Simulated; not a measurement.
# The hydrogen on a lattice site H_N in GaN (P6_3mc) at charge +2

One charge state (+2) of a hydrogen on a lattice site in GaN (P6_3mc), run in a cell of 72 host atoms with 1 N taken out and 1 H put in.

Method: plane-wave PAW DFT, r2SCAN and HSE06; relaxation and single points of a defect supercell at fixed charge in a uniform background.

This is a report of a sequence of runs, with most program output left out.

## 1. Starting point

The cell holds 72 atoms: 36 Ga, 35 N and 1 H. Its edges and angles: a = 9.550 Å, b = 9.550 Å, c = 10.368 Å, α = 90.0°, β = 90.0°, γ = 120.0°. It derives from GaN (space group P6_3mc). Nearest the centre at fractional (0.556, 0.444, 0.438): H35 at 0.00 Å, Ga26 at 1.95 Å, Ga58 at 1.95 Å, Ga34 at 1.95 Å, Ga33 at 1.95 Å, N28 at 3.18 Å, N32 at 3.18 Å, N60 at 3.18 Å. The cell carries charge +2.

Screening for the image-charge correction: ε∞ = (5.83, 5.83, 6.02), ε0 = (10.10, 10.10, 11.19), computed on the host (DFPT, PBEsol).

The cell's shortest repeat is 9.5 Å.

## 2. Relaxing the atoms, r2SCAN

Random displacements of about 0.05 Å break the site symmetry at the start, so that the relaxation can reach a distorted minimum if there is one. Forces are taken at one point at (¼, ¼, ¼). The cell holds 2 electrons fewer than the neutral one, with a uniform background that keeps it neutral on the whole.

The input, qp2.relax/input.yaml:

```yaml
crystal:
  lattice:
    - [3.18327261, 0.0, 0.0]
    - [-1.5916363, 2.75679494, 0.0]
    - [0.0, 0.0, 5.18383173]
  atoms:
    - { symbol: Ga, position: [0.666667, 0.333333, 0.499106] }
    - { symbol: Ga, position: [0.333333, 0.666667, 0.999106] }
    - { symbol: "N", position: [0.666667, 0.333333, 0.875894] }
    - { symbol: "N", position: [0.333333, 0.666667, 0.375894] }
  supercell: [3, 3, 2]
  defects: [{ substitution: { at: 34, symbol: H } }]
total_charge: 2
basis:
  ecutwfc: 500
  xc_grid: 2
hamiltonian:
  xc: r2scan
  pseudopotentials: { kind: paw, paw: { folder: soft_1 } }
kpoints:
  mp_grid: { grid: [1, 1, 1], shift: [0.25, 0.25, 0.25] }
scf:
  occupations: { method: fixed }
  max_iter: 60
output:
  forces: true
  charged_corrections:
    epsilon: [5.83, 5.83, 6.02]
    static_epsilon: [10.1, 10.1, 11.19]
    defect_position: [0.555556, 0.444444, 0.437947]
relax:
  f_tol: 0.02
  max_steps: 60
  random_displacement: { amplitude: 0.05, seed: 1449 }
checkpoint:
  write: "../qp2.relax.run"
  compress: false
  write_wavefunctions: true
  write_every: 100000
```

Started as:

```console
$ dft run input.yaml --threads 32 --pin off --max-ram 84787MiB --backend cuda --events-out ev --progress --plain --runs-dir out --max-vram 78GiB
```

Run time: 8.5 s. Hardware: 1 × NVIDIA GB200 with 32 threads of Arm Neoverse V2, shared host; peak memory 1.8 GiB.

The steps of the relaxation:

```tsv
step	energy less that of the first step (eV)	largest force component (eV/Å)
1	0.0000	2.6745
2	-2.4183	1.1862
3	-2.9555	0.2059
4	-2.9746	0.1299
5	-2.9781	0.0589
6	-2.9799	0.0419
7	-2.9827	0.0347
8	-2.9833	0.0188
9	-2.9833	0.0190
```

The atoms that moved most (Å, from the sites as typed, ahead of the random displacement, the mean shift of all atoms taken out):

```tsv
atom	dx	dy	dz	length
Ga33	0.000	0.002	-0.329	0.329
Ga26	-0.003	-0.214	0.085	0.230
H35	-0.052	0.088	0.158	0.188
Ga58	0.140	0.089	0.069	0.179
Ga34	-0.105	0.065	0.055	0.135
Ga38	-0.028	0.016	-0.039	0.051
Ga62	0.020	0.017	-0.037	0.045
Ga30	-0.004	-0.025	-0.036	0.044
```

The largest force component ends at 0.0190 eV/Å, within the tolerance of 0.02 eV/Å. The energy fell by 2.98 eV, counted from the randomly displaced start.

Neighbours of H35 at the end:

```tsv
atom	distance (Å)
Ga34	1.948
Ga58	2.081
Ga26	2.214
Ga33	2.443
N40	2.997
N64	3.056
N43	3.074
Ga37	3.090
N32	3.111
N11	3.122
N67	3.133
```

## 3. Single point

Defect states can disperse in a cell of this size, so the energy is taken again at a 2×2×2 shifted mesh, on the relaxed structure. This run also reports how far each state near the gap is spread.

The sampling is now a 2×2×2 shifted mesh.

The input, qp2.semi/input.yaml:

```yaml
crystal:
  checkpoint: "../qp2.relax.run"
  host: checkpoint
total_charge: 2
basis:
  ecutwfc: 500
  xc_grid: 2
hamiltonian:
  xc: r2scan
  pseudopotentials: { kind: paw, paw: { folder: soft_1 } }
kpoints:
  mp_grid: { grid: [2, 2, 2], shift: [0.5, 0.5, 0.5] }
scf:
  occupations: { method: fixed }
  max_iter: 60
output:
  forces: true
  charged_corrections:
    epsilon: [5.83, 5.83, 6.02]
    static_epsilon: [10.1, 10.1, 11.19]
    defect_position: [0.555556, 0.444444, 0.437947]
  eigenvalues: true
  eigenstates: { localisation: true }
checkpoint:
  read: "../qp2.relax.run"
  write: "../qp2.semi.run"
  compress: false
  write_wavefunctions: false
  write_every: 100000
```

Run time: 3.6 s. Hardware: 1 × NVIDIA GB200 with 32 threads; peak memory 1.6 GiB; 27 s of CPU time.

Under r2SCAN at a 2×2×2 shifted mesh the largest force component on this structure is 0.08 eV/Å.

From eigenstates.tsv, first k-point; energies on the run's zero. The participation number counts the atoms that a state is spread over, of 72; bands count from 0.

```tsv
spin	band	energy (eV)	occupation	participation	largest share on	share
both	315	8.641	2.00	37.5	N72	0.06
both	316	8.737	2.00	41.1	N47	0.05
both	317	8.759	2.00	38.4	N63	0.06
both	318	8.827	2.00	36.7	N12	0.05
both	319	9.010	2.00	41.8	N51	0.04
both	320	9.073	2.00	37.9	N23	0.05
both	321	12.352	0.00	12.4	H35	0.17
both	322	12.667	0.00	11.8	H35	0.19
both	323	12.858	0.00	10.8	Ga33	0.22
both	324	13.487	0.00	59.7	H35	0.04
both	325	14.111	0.00	51.2	Ga26	0.06
```

Under r2SCAN at the first k-point of a 2×2×2 shifted mesh, the highest filled state is spread over 38 of 72 atoms, and the lowest empty one, 3.28 eV above it, is spread over 12 of 72 atoms.

## 4. Relaxation, HSE06

A change of functional changes the forces, most of all where a carrier localises, so the structure is relaxed again under HSE06.

The sampling is now one point at (¼, ¼, ¼).

The input, qp2.hrelax/input.yaml:

```yaml
crystal:
  checkpoint: "../qp2.relax.run"
  host: checkpoint
total_charge: 2
basis:
  ecutwfc: 420
  xc_grid: 2
hamiltonian:
  xc: hse06
  pseudopotentials: { kind: paw, paw: { folder: soft_1 } }
kpoints:
  mp_grid: { grid: [1, 1, 1], shift: [0.25, 0.25, 0.25] }
scf:
  occupations: { method: fixed }
  max_iter: 60
output:
  forces: true
  charged_corrections:
    epsilon: [5.83, 5.83, 6.02]
    static_epsilon: [10.1, 10.1, 11.19]
    defect_position: [0.555556, 0.444444, 0.437947]
relax:
  f_tol: 0.03
  max_steps: 40
  escape_saddle: false
checkpoint:
  write: "../qp2.hrelax.run"
  compress: false
  write_wavefunctions: true
  write_every: 100000
```

It took 16 s on 1 × NVIDIA GB200 with 32 threads; peak memory 2.4 GiB.

Step by step:

```tsv
step	energy less that of the first step (eV)	largest force component (eV/Å)
1	0.0000	0.1036
2	-0.0018	0.0303
3	-0.0023	0.0222
```

The atoms that moved most (Å):

```tsv
atom	dx	dy	dz	length
Ga58	0.010	0.005	0.004	0.012
H35	0.001	-0.006	-0.007	0.010
Ga33	0.000	0.000	-0.008	0.008
Ga34	-0.006	0.003	0.003	0.008
Ga26	0.000	-0.006	0.003	0.007
```

The largest force component ends at 0.0222 eV/Å, within the tolerance of 0.03 eV/Å. The energy fell by 0.00 eV.

Neighbours of H35 at the end:

```tsv
atom	distance (Å)
Ga34	1.961
Ga58	2.096
Ga26	2.216
Ga33	2.443
N40	3.006
N64	3.064
N43	3.080
Ga37	3.096
N32	3.113
N11	3.122
N67	3.137
```

## 5. Levels and charges at this geometry

This run also reports how far each state near the gap is spread.

The input, qp2.hyb/input.yaml:

```yaml
crystal:
  checkpoint: "../qp2.hrelax.run"
  host: checkpoint
total_charge: 2
basis:
  ecutwfc: 420
  xc_grid: 2
hamiltonian:
  xc: hse06
  pseudopotentials: { kind: paw, paw: { folder: soft_1 } }
kpoints:
  mp_grid: { grid: [1, 1, 1], shift: [0.25, 0.25, 0.25] }
scf:
  occupations: { method: fixed }
  max_iter: 60
output:
  forces: true
  charged_corrections:
    epsilon: [5.83, 5.83, 6.02]
    static_epsilon: [10.1, 10.1, 11.19]
    defect_position: [0.555556, 0.444444, 0.437947]
  eigenvalues: true
  eigenstates: { localisation: true }
checkpoint:
  read: "../qp2.hrelax.run"
  write: "../qp2.hyb.run"
  compress: false
  write_wavefunctions: false
  write_every: 100000
```

Wall time 7.3 s (1 × NVIDIA GB200 with 32 threads); peak memory 2.3 GiB.

Under HSE06 at one point at (¼, ¼, ¼), the highest filled state is spread over 38 of 72 atoms, and the lowest empty one, 4.21 eV above it, is spread over 12 of 72 atoms.

From the caveats of place-levels on the HSE06 run of this state at one point at (¼, ¼, ¼), each cut to its opening words:

- charge +2: how wide its charge is, is not read beside other atoms or cores, and a band state would take no correction
- charge +2: its alignment with the host at atomic sites is doubtful: the mean over the far sites moves by -0.0799 eV from their farther parts to their nearer, more than [...]

## 6. Summary of results

| Quantity | Value |
| --- | --- |
| charge | +2 |
| total moment | none, the run has no spin polarisation |
| energy gained in the first finished relaxation of this state as set up | 2.98 eV, from the randomly displaced start |
| largest displacement from the ideal sites (HSE06) | 0.34 Å, counted against the far atoms |
| neighbours of H35 (HSE06) | Ga 1.96, Ga 2.10, Ga 2.22, Ga 2.44, N 3.01, N 3.06, N 3.08, Ga 3.10, N 3.11, N 3.12 Å |
| correction by place-levels, image charge and alignment (HSE06) | 0.60 eV |
| move of H35 off its site | 0.18 Å |
| highest filled state at the first k-point (r2SCAN, 2×2×2 shifted mesh) | spread over 38 of 72 atoms |
| lowest empty state at the first k-point (r2SCAN, 2×2×2 shifted mesh) | 3.28 eV above it, spread over 12 of 72 atoms |
| highest filled state at the first k-point (HSE06, one point at (¼, ¼, ¼)) | spread over 38 of 72 atoms |
| lowest empty state at the first k-point (HSE06, one point at (¼, ¼, ¼)) | 4.21 eV above it, spread over 12 of 72 atoms |

What this shows: At charge +2 the cell relaxes by 2.98 eV from its start (a figure that depends in part on that start) in its first finished relaxation; after the last one (HSE06) atoms stand up to 0.34 Å from the ideal sites; at the first k-point (r2SCAN, 2×2×2 shifted mesh) the highest filled state is spread over 38 of 72 atoms and the lowest empty one lies 3.28 eV above it. place-levels (HSE06) holds charge +2 at 0 μB, and puts (+3/+2) at -0.04 eV (with band filling) and (+2/+1) at 2.42 eV (no change of the lowest state) above the valence top, with a gap of 3.20 eV. The energy fell by 2.983 eV from the randomly displaced start; against the sites as typed, Ga33 ends farthest off, by 0.33 Å, once the mean shift is taken out. Under HSE06, first to last step the energy falls by 0.002 eV; the largest move, 0.012 Å, is that of Ga58. What this leaves open (HSE06 results): one k-point off the zone centre stands for the whole zone.

[Logs are printed without paths, hosts, clocks, repeated set-up lines and the standing remarks that a program may print on its own settings, such as how far it seeks lower states.]

[Hosts, paths, dates, database ids (printed as entryN), source tags and the programs' standing remarks are cut or masked in the printed files.]

[A defect's name tells the site on which it was built; relaxed atoms can leave that site.]

[For some hosts the program warned that the k-mesh of the response run may be too coarse for force constants and the static dielectric constant; such warnings are not shown here.]
